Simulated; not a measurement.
# The unslipped end of a generalised stacking fault on (110) of BePd (80 atoms): cheaper and dearer calculations compared, part 3 of 3

One fixed geometry of the unslipped end of a generalised stacking fault on (110) of BePd (80 atoms) is solved on a ladder of settings. A setting counts as converged where the r.m.s. difference of forces stays under 1 % of the r.m.s. force.

Kohn-Sham DFT, PBE, PAW (set soft_2), plane waves.

The cell: 40 Be and 40 Pd. The cell is under 6 Å thick along one periodic direction. The host structure and its lattice constant were typed by rule, without a check against the phase diagram.

So far. Step 6 (Cutoff 600 eV): Forces differ from the reference by 0.083 meV/Å r.m.s., 0.11 % of their size, well within a tolerance of 1 %; the energy by -1.4 meV/atom. It took 3 min and 6 cycles; the reference's time can't be set against it, since the two runs asked for unlike analyses. Step 7 (Support functions medium): Forces differ from the reference by 0.52 meV/Å r.m.s., 0.68 % of their size, within a tolerance of 1 %; the energy by -1.6 meV/atom and the pressure by +0.024 GPa.

## Step 9: What the reference run shows (continued)

Electrostatic potential energy in the ca plane at fractional y = 0.000, with atoms of Be and Pd within 0.2 Å of it. With pseudopotentials it is smooth inside the atoms' cores, unlike the true potential.

Ten even steps from '0' (-53 eV) to '9' (18 eV), each cell a mean:
```
36999999974369999999743689999997436999999974
78997568998789875689987899756899878997568998
99973125899999731258999997312589999973125899
99962004899999610048999996200489999962004899
99973125899999731258999997312589999973125899
78987568998789875689977898756899778997568998
36899999974368999999743689999997436899999974
25899999973258999999732589999997325899999973
57998789986579987899865799878998657998789986
89985346999899853469999998534699989985346999
99962014899999620048999996200489999962014899
99962014899999620048999996200489999962004899
89985346999899853369998998534699989985346999
57998789986579987899865799878998657998789986
25899999973258999999732589999997325899999973
```
Columns run along c (16.0 Å, from fractional 0.00 to 0.80 of the cell; values clipped at the 3rd and 97th percentile), rows up along a (5.6 Å). Atoms in or near the plane, at fractional coordinates: Pd at (0.10, 0.25), Be at (0.00, 0.50), Pd at (0.10, 0.75), Be at (0.20, 0.00), Pd at (0.30, 0.25), Be at (0.20, 0.50), Pd at (0.30, 0.75), Be at (0.40, 0.00), Pd at (0.50, 0.25), Be at (0.40, 0.50), Pd at (0.50, 0.75), Be at (0.60, 0.00), Pd at (0.70, 0.25), Be at (0.60, 0.50) and more.

## Step 10: Local order

These statistics describe the geometry on which the runs were made.

Density 8.61 g/cm³, 11.13 Å³ an atom.

g(r), total and by pair (bins of 0.1 Å):

```
r (Å)  total  Be-Be  Be-Pd  Pd-Pd
 2.25   0.00   0.00   0.00   0.00
 2.35   0.04   0.00   0.08   0.00
 2.45  11.90   0.00  23.90   0.00
 2.55   0.00   0.00   0.00   0.00
 2.65   0.00   0.00   0.00   0.00
 2.75   1.21   2.76   0.00   2.07
 2.85   5.49  10.70   0.00  11.30
 2.95   0.00   0.00   0.00   0.00
 3.05   0.00   0.00   0.00   0.00
 3.15   0.00   0.00   0.00   0.00
 3.25   0.00   0.00   0.00   0.00
 3.35   0.00   0.00   0.00   0.00
 3.45   0.00   0.00   0.00   0.00
 3.55   0.00   0.00   0.00   0.00
 3.65   0.00   0.00   0.00   0.00
 3.75   0.00   0.00   0.00   0.00
 3.85   0.00   0.00   0.00   0.00
 3.95   6.48  12.90   0.00  13.00
 4.05   0.25   0.55   0.00   0.44
 4.15   0.00   0.00   0.00   0.00
 4.25   0.00   0.00   0.00   0.00
 4.35   0.00   0.00   0.00   0.00
 4.45   0.00   0.00   0.00   0.00
 4.55   0.00   0.00   0.00   0.00
 4.65   9.73   0.00  19.50   0.00
 4.75   0.02   0.00   0.04   0.00
 4.85   2.90   5.79   0.00   5.82
 4.95   0.08   0.18   0.00   0.15
 5.05   0.00   0.00   0.00   0.00
 5.15   0.00   0.00   0.00   0.00
 5.25   0.00   0.00   0.00   0.00
 5.35   0.00   0.00   0.00   0.00
 5.45   0.00   0.00   0.00   0.00
 5.55   0.06   0.11   0.00   0.11
 5.65   1.62   3.25   0.00   3.25
 5.75   0.00   0.00   0.00   0.00
 5.85   0.00   0.00   0.00   0.00
 5.95   0.00   0.00   0.00   0.00
 6.05   0.05   0.00   0.11   0.00
 6.15   5.61   0.00  11.20   0.00
 6.25   4.23   8.26   0.00   8.68
 6.35   1.15   2.50   0.00   2.08
 6.45   0.00   0.00   0.00   0.00
 6.55   0.00   0.00   0.00   0.00
```

Bonds by pair of elements; cutoffs follow the first minimum of g(r), held within bounds set by covalent radii, and pairs that aren't listed don't count as bonded (cutoffs were set anew for this text, so counts can differ from the run's own analysis):

```
pair A-B  cutoff (Å)  bonds  mean length (Å)  spread (Å)  shortest (Å)  B about A  A about B
   Be-Be        2.98    120             2.81       0.015          2.77          6          6
   Be-Pd        2.72    320             2.44       0.013          2.39          8          8
   Pd-Pd        3.16    120             2.81       0.012          2.78          6          6
```

How many atoms have how many bonded neighbours:

```
element  mean  14
     Be    14  40
     Pd    14  40
```

By these cutoffs all Be atoms have 14 and all Pd atoms have 14 bonded neighbours.

A closer look about Pd64, which bears the longest force: 15 atoms, nearest first, numbered in the order of the input, with positions taken from that point.

```
atom      x      y      z  distance (Å)  bonds      Fx      Fy  Fz (eV/Å)
Pd64   0.00   0.00   0.00          0.00     14   0.267   0.074     -0.062
Be79  -1.37  -1.97  -0.03          2.39     14  -0.127  -0.081      0.054
Be63  -1.40   0.00  -1.99          2.43     14   0.077   0.054     -0.075
Be75  -1.38   2.00  -0.01          2.43     14  -0.014   0.011      0.017
 Be3  -1.39  -0.01   2.00          2.44     14   0.025   0.109     -0.106
Be77   1.43  -1.98  -0.03          2.44     14  -0.006  -0.013      0.074
 Be1   1.44   0.01   1.97          2.44     14  -0.079  -0.045      0.017
Be73   1.42   2.00   0.00          2.45     14   0.045   0.000     -0.042
Be61   1.42   0.03  -2.00          2.45     14   0.013  -0.101      0.045
Pd62  -2.78   0.01  -0.02          2.79     14  -0.190  -0.019      0.058
Pd80   0.01  -1.99   1.96          2.80     14   0.148   0.122      0.141
Pd60   0.03   2.00  -1.98          2.82     14  -0.106   0.019     -0.053
Pd76   0.03   2.00   1.98          2.82     14  -0.139   0.010      0.039
Pd68   0.02  -1.99  -2.01          2.83     14   0.043   0.102      0.111
Pd62   2.84   0.01  -0.02          2.84     14  -0.190  -0.019      0.058
```

The column of bonds counts only the pairs Be-Be within 2.98 Å, Be-Pd within 2.72 Å, Pd-Pd within 3.16 Å; other neighbours, such as metal atoms beside each other in a compound, aren't counted, and periodic images can show an atom twice.

## Step 11: Summary of results

* free energy per atom: -3533.3835 eV/atom
* density: 8.611 g/cm³
* pressure: 2.969 GPa
* r.m.s. force component: 0.0761 eV/Å
* wall time of the 6 DFT runs: 11 min

In words: Tightening the reference moves its forces by 0.11 % with a cutoff of 600 eV, within the tolerance. No finished run tests a denser k-mesh on its own, so convergence there is open, and in a cell without a clear gap sampling can be the largest error. Of the other numerical variants, support functions low (0.68 %) and support functions medium (0.68 %) stay within 1 % of the reference; cutoff 300 eV (2.6 %) and Γ point alone (39 %) lie over 1 %. At 80 atoms the fastest of the runs at a preset level, support functions medium, takes roughly 1.2 times the time of plane waves (whose run also made extra analyses, so the like-for-like ratio is larger), in 14 SCF cycles against 7. Differences between support functions and plane waves include what basis error the plane-wave run still has.

43 levels are partly filled, by over 2 % (on the run's k-points), as in a metal. Counting bonds as in the table, all Be atoms have 14 and all Pd atoms have 14 bonded neighbours.

**Limits.** The stress is far from hydrostatic: its diagonal is 5.1, 2.1, 1.7 GPa, compression counted positive. The pressure of 3.0 GPa says that the cell would expand at this level of theory.

Wall times in the study that this comes from, which may hold more runs than are used here (BePd, 80 atoms), all on 4 threads of Intel Xeon Platinum 8488C (Sapphire Rapids), shared host:

| run | level | k-mesh | cutoff | wall time |
| --- | --- | --- | --- | --- |
| SCF and DOS | PBE | 4×3×1 | 420 eV | 2 min |
| SCF | PBE, low-accuracy support functions | 4×3×1 | 420 eV | 2.5 min |
| SCF and DOS (altered settings) | PBE | 4×3×1 | 300 eV | 77 s |
| SCF and DOS (altered settings) | PBE | 1×1×1 | 420 eV | 9 s |
| SCF and DOS | PBE | 4×3×1 | 600 eV | 3 min |
| SCF | PBE, medium-accuracy support functions | 4×3×1 | 420 eV | 2.5 min |

[Logs are printed without paths, hosts, clocks, repeated set-up lines and the standing remarks that a program may print on its own settings, such as how far it seeks lower states.]

[Hosts, paths, dates, database ids (printed as entryN), source tags and the programs' standing remarks are cut or masked in the printed files.]
